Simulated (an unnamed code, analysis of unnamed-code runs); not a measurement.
# Migration in BPO4 (I-4): V_O hop (2.4 Å), charge +1

Aim: the barrier of one jump in BPO4 (I-4) at charge +1: V_O hop (2.4 Å). The model is a cell of 48 host atoms with 1 O taken out; O is the atom that moves.

Program: the unnamed code. Level of theory: plane-wave PAW DFT, PBEsol; nudged elastic band between two relaxed defect structures at fixed charge in a uniform background. Results are calculated unless marked as measured.

Most raw output is cut from this account.

### Step 1. Set-up

The cell holds 47 atoms: 8 B, 8 P and 31 O. Its edges and angles: a = 9.098 Å, b = 9.098 Å, c = 9.098 Å, α = 122.5°, β = 122.5°, γ = 85.8°. It derives from BPO4 (space group I-4). Nearest the centre at fractional (0.530, 0.401, 0.181): B24 at 0.86 Å, O29 at 1.19 Å, O39 at 2.09 Å, O26 at 2.09 Å, P37 at 2.16 Å, O21 at 2.65 Å, P43 at 2.70 Å, O38 at 2.78 Å. The cell carries charge +1.

The cell's shortest repeat is 8.8 Å.

### Step 2. Relaxation of the start point, charge +1

A barrier is counted from a minimum, so both ends are relaxed first. Small random displacements break the symmetry of the ideal sites, so that the defect can distort if it gains by it. The charge of +1 is set by the electron count, and a uniform background keeps the cell neutral. The cell holds an odd number of electrons, so the run is spin-polarised with the moment held at 1 μB.

qp1_M1.start/input.yaml reads:

```yaml
crystal:
  lattice:
    - [-4.37728491, 4.37728491, 6.66684129]
    - [4.37728491, -4.37728491, 6.66684129]
    - [4.37728491, 4.37728491, -6.66684129]
  atoms:
    - { symbol: B, position: [0.125, 0.375, 0.25] }
    - { symbol: P, position: [0.0, 0.0, 0.0] }
    - { symbol: O, position: [0.13244721, 0.19313196, 0.19859702] }
    - { symbol: O, position: [0.30686804, 0.00546505, 0.43931524] }
    - { symbol: O, position: [0.06614981, 0.36755279, 0.06068476] }
    - { symbol: B, position: [0.125, 0.375, 0.75] }
    - { symbol: P, position: [0.0, 0.0, 0.5] }
    - { symbol: O, position: [0.13244721, 0.19313196, 0.69859702] }
[... 35 atom lines left out ...]
    - { symbol: O, position: [0.63244721, 0.69313196, 0.69859702] }
    - { symbol: O, position: [0.80686804, 0.50546505, 0.93931524] }
    - { symbol: O, position: [0.99453495, 0.93385019, 0.80140298] }
    - { symbol: O, position: [0.56614981, 0.86755279, 0.56068476] }
total_charge: 1
basis:
  ecutwfc: 420
  xc_grid: 2
hamiltonian:
  xc: pbesol
kpoints:
  mp_grid: { grid: [1, 1, 1] }
magnetization:
  spin_polarized: true
  initial_magnetization: 1
  spin_locking: { lock_magnetization: hard }
scf:
  occupations: { method: fixed }
  max_iter: 80
output:
  forces: true
relax:
  f_tol: 0.02
  max_steps: 70
  random_displacement: { amplitude: 0.03, seed: 5083 }
```

Command:

```
$ dft run input.yaml --threads 4 --pin off --max-ram 7536MiB --backend cpu --events-out ev --progress --plain --runs-dir out
```

The job ended after 29 s (4 threads of Arm Neoverse V2, shared host; peak memory 0.81 GiB; 1.8 min of CPU time).

Step by step:

```csv
step,energy less that of the first step (eV),largest force component (eV/Å)
1,0.0000,3.4340
2,-1.0975,2.5700
3,-1.8994,1.6536
4,-2.0875,0.5155
5,-2.1113,0.1693
6,-2.1126,0.1306
7,-2.1179,0.1165
8,-2.1203,0.0213
9,-2.1205,0.0049
```

The atoms that moved most (Å, from the sites as typed, ahead of the random displacement, the mean shift of all atoms taken out):

```csv
atom,dx,dy,dz,length
B24,-0.343,0.104,0.232,0.427
O29,0.103,-0.147,-0.229,0.291
O39,-0.101,-0.096,0.093,0.168
O15,-0.015,-0.027,0.094,0.099
O21,0.043,-0.080,0.009,0.091
O44,0.028,0.084,0.006,0.089
P37,0.043,-0.065,-0.035,0.086
O28,0.010,0.013,0.083,0.085
```

Neighbours of O29 at the end:

```csv
atom,distance (Å)
B24,1.362
P37,1.577
O26,2.369
O39,2.401
O21,2.495
O10,2.504
O38,2.511
O8,3.010
```

Read from the output:

```
free energy                                                                                       : -24562.7248 eV
total moment                                                                                      : 1 μB
integral of the absolute spin density                                                             : 1.047 μB
spin contamination                                                                                : 0.001596
largest move from the ideal geometry of this structure, a common shift of the far atoms taken out : 0.4303 Å
```

The relaxation gained 2.120 eV and ended with a largest force component of 0.0049 eV/Å.

### Step 3. Relaxation of the end point, charge +1

The end point is relaxed in the same cell and settings, so that the two energies compare.

qp1_M1.end/input.yaml reads:

```yaml
crystal:
  lattice:
    - [-4.37728491, 4.37728491, 6.66684129]
    - [4.37728491, -4.37728491, 6.66684129]
    - [4.37728491, 4.37728491, -6.66684129]
  atoms:
    - { symbol: B, position: [0.125, 0.375, 0.25] }
    - { symbol: P, position: [0.0, 0.0, 0.0] }
[... 5 atom lines left out ...]
    - { symbol: O, position: [0.13244721, 0.19313196, 0.69859702] }
    - { symbol: O, position: [0.30686804, 0.00546505, 0.93931524] }
[... 9 atom lines left out ...]
    - { symbol: P, position: [0.0, 0.5, 0.5] }
[... 1 atom line left out ...]
    - { symbol: O, position: [0.30686804, 0.50546505, 0.93931524] }
[... 2 atom lines left out ...]
    - { symbol: B, position: [0.625, 0.375, 0.25] }
    - { symbol: P, position: [0.5, 0.0, 0.0] }
    - { symbol: O, position: [0.63244721, 0.19313196, 0.19859702] }
[... 2 atom lines left out ...]
    - { symbol: O, position: [0.494012, 0.434274, 0.301602] }
[... 7 atom lines left out ...]
    - { symbol: P, position: [0.5, 0.5, 0.0] }
    - { symbol: O, position: [0.63244721, 0.69313196, 0.19859702] }
    - { symbol: O, position: [0.80686804, 0.50546505, 0.43931524] }
[... 3 atom lines left out ...]
    - { symbol: P, position: [0.5, 0.5, 0.5] }
[... 3 atom lines left out ...]
    - { symbol: O, position: [0.56614981, 0.86755279, 0.56068476] }
total_charge: 1
basis:
  ecutwfc: 420
  xc_grid: 2
hamiltonian:
  xc: pbesol
kpoints:
  mp_grid: { grid: [1, 1, 1] }
magnetization:
  spin_polarized: true
  initial_magnetization: 1
  spin_locking: { lock_magnetization: hard }
scf:
  occupations: { method: fixed }
  max_iter: 80
output:
  forces: true
relax:
  f_tol: 0.02
  max_steps: 70
  random_displacement: { amplitude: 0.03, seed: 5083 }
```

The job ended after 25 s (4 threads; peak memory 0.81 GiB).

Step by step:

```csv
step,energy less that of the first step (eV),largest force component (eV/Å)
1,0.0000,3.8219
2,-1.3253,2.9476
3,-2.2179,1.7993
4,-2.4024,0.4268
5,-2.4260,0.3649
6,-2.4416,0.1178
7,-2.4430,0.0161
8,-2.4430,0.0161
```

The atoms that moved most (Å, from the sites as typed, ahead of the random displacement, the mean shift of all atoms taken out):

```csv
atom,dx,dy,dz,length
B24,0.103,0.345,-0.233,0.429
O26,-0.147,-0.102,0.226,0.288
O29,-0.101,0.104,-0.090,0.170
O10,-0.026,0.014,-0.093,0.097
O22,-0.080,-0.042,-0.011,0.091
O21,0.084,-0.026,-0.007,0.089
P25,-0.066,-0.042,0.033,0.085
O35,0.013,-0.010,-0.081,0.083
```

Neighbours of O29 at the end:

```csv
atom,distance (Å)
B24,1.382
P43,1.578
O39,2.359
O26,2.402
O35,2.427
O15,2.510
O44,2.570
O9,3.037
```

This step gave:

```yaml
free_energy: -24562.7247 eV
total_moment: 1 μB
integral_of_the_absolute_spin_density: 1.047 μB
spin_contamination: 0.001596
largest_move_from_the_ideal_geometry_of_this_structure_a_common_shift_of_the_far_atoms_taken_out: 0.4364 Å
```

The relaxation gained 2.443 eV and ended with a largest force component of 0.016 eV/Å. The end lies within 1 meV of the start.

### Step 4. Nudged elastic band, charge +1

5 movable images are laid between the ends on a pair-potential path, which keeps atoms from colliding in the first guess. Each image feels the true force across the path and a spring force along it. The highest image is set to climb to the top of the path.

This step: plane-wave PAW DFT, PBEsol; nudged elastic band between two relaxed defect structures at fixed charge in a uniform background.

qp1_M1.neb/input.yaml reads:

```yaml
crystal:
  lattice:
    - [-4.37728491, 4.37728491, 6.66684129]
    - [4.37728491, -4.37728491, 6.66684129]
    - [4.37728491, 4.37728491, -6.66684129]
  atoms:
    - { symbol: B, position: [0.12846505, 0.37659442, 0.24589458] }
    - { symbol: P, position: [0.00289651, 0.00493672, 0.0044403] }
    - { symbol: O, position: [0.13646294, 0.19828172, 0.20172825] }
    - { symbol: O, position: [0.30753156, 0.00381745, 0.44244196] }
    - { symbol: O, position: [0.06863576, 0.36724194, 0.05650585] }
    - { symbol: B, position: [0.1170548, 0.37618839, 0.74542868] }
    - { symbol: P, position: [0.00028193, 0.00175719, 0.50110761] }
    - { symbol: O, position: [0.12898821, 0.19707434, 0.69765157] }
    - { symbol: O, position: [0.30965433, 0.00871308, 0.94500737] }
    - { symbol: O, position: [0.49283823, 0.42672188, 0.80352881] }
    - { symbol: O, position: [0.06109495, 0.36832718, 0.55577116] }
    - { symbol: B, position: [0.1246306, 0.87621295, 0.25103431] }
    - { symbol: P, position: [-0.00246261, 0.50029994, -0.00268006] }
    - { symbol: O, position: [0.12947515, 0.69280719, 0.19513242] }
    - { symbol: O, position: [0.31101965, 0.5111607, 0.43478229] }
    - { symbol: O, position: [0.49481879, 0.93221116, 0.30381957] }
    - { symbol: O, position: [0.06866927, 0.8728106, 0.06478098] }
    - { symbol: B, position: [0.12473228, 0.88079504, 0.75345435] }
    - { symbol: P, position: [0.00703542, 0.50444301, 0.5008446] }
    - { symbol: O, position: [0.13039688, 0.69717705, 0.70197793] }
    - { symbol: O, position: [0.29851657, 0.51132937, 0.93527974] }
    - { symbol: O, position: [0.49647873, 0.93297601, 0.80344107] }
    - { symbol: O, position: [0.07113104, 0.87281853, 0.5666067] }
    - { symbol: B, position: [0.65444763, 0.35348607, 0.22294801] }
    - { symbol: P, position: [0.49781197, -0.00644621, -0.00307761] }
    - { symbol: O, position: [0.63506048, 0.19215621, 0.19893402] }
    - { symbol: O, position: [0.80659721, 0.0029359, 0.44085357] }
    - { symbol: O, position: [1.00242276, 0.44155262, 0.30433973] }
    - { symbol: O, position: [0.53240274, 0.362526, 0.05598624] }
    - { symbol: B, position: [0.62630305, 0.37037112, 0.75522556] }
    - { symbol: P, position: [0.4996124, -0.00315416, 0.50160919] }
    - { symbol: O, position: [0.63353262, 0.1895387, 0.70231582] }
    - { symbol: O, position: [0.80939109, 0.01166905, 0.94426794] }
    - { symbol: O, position: [0.98599515, 0.43459231, 0.7949226] }
    - { symbol: O, position: [0.56307435, 0.36461109, 0.56318831] }
    - { symbol: B, position: [0.62583473, 0.87459056, 0.25487726] }
    - { symbol: P, position: [0.49003861, 0.50259931, -0.00228739] }
    - { symbol: O, position: [0.62991572, 0.68924755, 0.19940027] }
    - { symbol: O, position: [0.8030508, 0.5012524, 0.41707515] }
    - { symbol: O, position: [0.993812, 0.93482788, 0.30203516] }
    - { symbol: O, position: [0.56657984, 0.86651229, 0.06356599] }
    - { symbol: B, position: [0.6301821, 0.87788115, 0.75505656] }
    - { symbol: P, position: [0.50801389, 0.50360121, 0.51159363] }
    - { symbol: O, position: [0.64266115, 0.69713986, 0.71165526] }
    - { symbol: O, position: [0.8051424, 0.50278487, 0.94204517] }
    - { symbol: O, position: [0.99529777, 0.93878857, 0.80437345] }
    - { symbol: O, position: [0.56711082, 0.86355387, 0.56164411] }
total_charge: 1
basis:
  ecutwfc: 420
  xc_grid: 2
hamiltonian:
  xc: pbesol
kpoints:
  mp_grid: { grid: [1, 1, 1] }
magnetization:
  spin_polarized: true
  initial_magnetization: 1
  spin_locking: { lock_magnetization: hard }
scf:
  occupations: { method: fixed }
  max_iter: 80
output:
  forces: true
neb:
  images: 5
  f_tol: 0.05
  climbing: true
  initial_path: idpp
  max_iterations: 45
  order_check: false
  final_atoms:
    - { symbol: B, position: [0.11957592, 0.37269598, 0.24556234] }
    - { symbol: P, position: [-0.00148572, -0.00064644, 5.66e-05] }
[... 5 atom lines left out ...]
    - { symbol: O, position: [0.13688868, 0.19800927, 0.70526831] }
    - { symbol: O, position: [0.31104637, 0.01004559, 0.94235157] }
    - { symbol: O, position: [0.48930924, 0.42390657, 0.80164946] }
[... 10 atom lines left out ...]
    - { symbol: O, position: [0.3033684, 0.51443509, 0.94743376] }
[... 2 atom lines left out ...]
    - { symbol: B, position: [0.64694312, 0.36921373, 0.3026969] }
    - { symbol: P, position: [0.49767724, -0.00513345, -0.01085015] }
    - { symbol: O, position: [0.63776531, 0.19321474, 0.17166354] }
[... 2 atom lines left out ...]
    - { symbol: O, position: [0.49919102, 0.41591394, 0.30339959] }
[... 7 atom lines left out ...]
    - { symbol: P, position: [0.49684958, 0.50800917, 0.00616111] }
    - { symbol: O, position: [0.63590719, 0.69850815, 0.20056193] }
    - { symbol: O, position: [0.80826172, 0.50650728, 0.44453766] }
[... 3 atom lines left out ...]
    - { symbol: P, position: [0.49597943, 0.49644735, 0.50414748] }
[... 3 atom lines left out ...]
    - { symbol: O, position: [0.56559517, 0.86051457, 0.55319347] }
```

It took 6.5 min on 4 threads; peak memory 2.6 GiB; 17 min of CPU time.

The path, image by image:

```csv
image,path (Å),energy (eV),"O29: x, y, z (Å)"
0,0.000,0.0000,"-0.499, 0.989, 5.593"
1,0.549,0.0520,"-0.273, 0.996, 5.409"
2,1.097,0.1927,"0.011, 1.026, 5.249"
3,1.646,0.7505,"0.393, 1.112, 5.054"
4,2.195,2.2392,"0.686, 1.313, 4.691"
5,2.915,0.2661,"0.922, 1.666, 4.220"
6,3.636,0.0001,"0.964, 1.693, 4.078"
```

This step gave:

```yaml
free_energy: -24560.4855 eV
total_moment: 1 μB
integral_of_the_absolute_spin_density: 1.107 μB
spin_contamination: 0.005108
barrier_forward: 2.239 eV
barrier_backward: 2.239 eV
end_less_start: 9.73e-5 eV
hop_length: 2.220 Å
```

Track of the atom that was set to move:

```csv
image,x (Å),y (Å),z (Å),nearest neighbour,distance (Å)
0,-0.499,0.989,5.593,B,1.362
1,-0.273,0.996,5.409,B,1.363
2,0.011,1.026,5.249,B,1.368
3,0.393,1.112,5.054,B,1.392
4,0.686,1.313,4.691,B,1.375
5,0.922,1.666,4.22,B,1.387
6,0.964,1.693,4.078,B,1.382
```

The band met its tolerance of 0.05 eV/Å after 12 iterations, with image 4 on top (the start counts as 0). O29, which moves farthest between the ends, has 1 B at 1.36 Å nearest at the start and 1 B at 1.37 Å at the top.

### Step 5. Single point at the start point, HSE06

A whole band with exact exchange would cost too much, so three single points on the path found stand in. The start is shown; top and end are run alike.

This step: plane-wave PAW DFT, HSE06; single point of a defect supercell on a structure of the PBEsol path.

qp1_M1.start.hse06/input.yaml reads:

```yaml
crystal:
  lattice:
    - [-4.37728491, 4.37728491, 6.66684129]
    - [4.37728491, -4.37728491, 6.66684129]
    - [4.37728491, 4.37728491, -6.66684129]
  atoms:
    - { symbol: B, position: [0.12846505, 0.37659442, 0.24589458] }
    - { symbol: P, position: [0.00289651, 0.00493672, 0.0044403] }
[... 5 atom lines left out ...]
    - { symbol: O, position: [0.12898821, 0.19707434, 0.69765157] }
    - { symbol: O, position: [0.30965433, 0.00871308, 0.94500737] }
    - { symbol: O, position: [0.49283823, 0.42672188, 0.80352881] }
[... 10 atom lines left out ...]
    - { symbol: O, position: [0.29851657, 0.51132937, 0.93527974] }
[... 2 atom lines left out ...]
    - { symbol: B, position: [0.65444763, 0.35348607, 0.22294801] }
    - { symbol: P, position: [0.49781197, -0.00644621, -0.00307761] }
    - { symbol: O, position: [0.63506048, 0.19215621, 0.19893402] }
[... 2 atom lines left out ...]
    - { symbol: O, position: [0.53240274, 0.362526, 0.05598624] }
[... 7 atom lines left out ...]
    - { symbol: P, position: [0.49003861, 0.50259931, -0.00228739] }
    - { symbol: O, position: [0.62991572, 0.68924755, 0.19940027] }
    - { symbol: O, position: [0.8030508, 0.5012524, 0.41707515] }
[... 3 atom lines left out ...]
    - { symbol: P, position: [0.50801389, 0.50360121, 0.51159363] }
[... 3 atom lines left out ...]
    - { symbol: O, position: [0.56711082, 0.86355387, 0.56164411] }
total_charge: 1
basis:
  ecutwfc: 420
  xc_grid: 2
hamiltonian:
  xc: hse06
kpoints:
  mp_grid: { grid: [1, 1, 1] }
magnetization:
  spin_polarized: true
  initial_magnetization: 1
  spin_locking: { lock_magnetization: hard }
scf:
  occupations: { method: fixed }
  max_iter: 80
output:
  forces: true
  eigenvalues: true
checkpoint:
  write: "../qp1_M1.start.hse06.run"
  compress: false
  write_wavefunctions: false
  write_every: 100000
```

The job ended after 63 s (4 threads; peak memory 1.3 GiB).

Read from the output:

```yaml
free_energy: -24917.9484 eV
total_moment: 1 μB
integral_of_the_absolute_spin_density: 1.075 μB
spin_contamination: 0.002574
```

### Step 6. Barrier from single points, HSE06

Analysis of the runs above: barrier from HSE06 single points on the PBEsol path.

It gives:

```
barrier forward  : 2.789 eV
barrier backward : 2.789 eV
end less start   : -2.37e-4 eV
```

This gives 2.789 eV against the band's 2.239 eV.

### Step 7. Summary of results

```yaml
barrier_forward: 2.24 eV
barrier_backward: 2.24 eV
end_less_start: 0.00 eV
hop_length: 2.22 Å
band_iterations_as_the_log_counts_them: 12
barrier_from_single_points_hse06: 2.79 eV
```

The top of the band lies 2.24 eV above the start and 2.24 eV above the end. With an assumed prefactor of 1e13 per second it gives one hop a second along this one path at about 870 K; whether such hops link up through the crystal wasn't checked. Across functionals on this path (PBEsol 2.239 and HSE06 2.789 eV) the forward values spread by 0.549 eV. The order of the top as a saddle was not checked for all atoms, so a bent path could be lower. No image-charge correction is applied; it largely cancels along a path if the charge stays localised alike. Keep in mind: sampling at the zone centre alone can move energies of charged and open-shell states by tenths of an eV or more in cells of this size; periodic copies of the defect are only 8.8 Å apart; PBEsol makes the gap too small and tends to spread out bound carriers.

[Logs are printed without paths, hosts, clocks, repeated set-up lines and the standing remarks that a program may print on its own settings, such as how far it seeks lower states.]

[Hosts, paths, dates, database ids (printed as entryN), source tags and the programs' standing remarks are cut or masked in the printed files.]
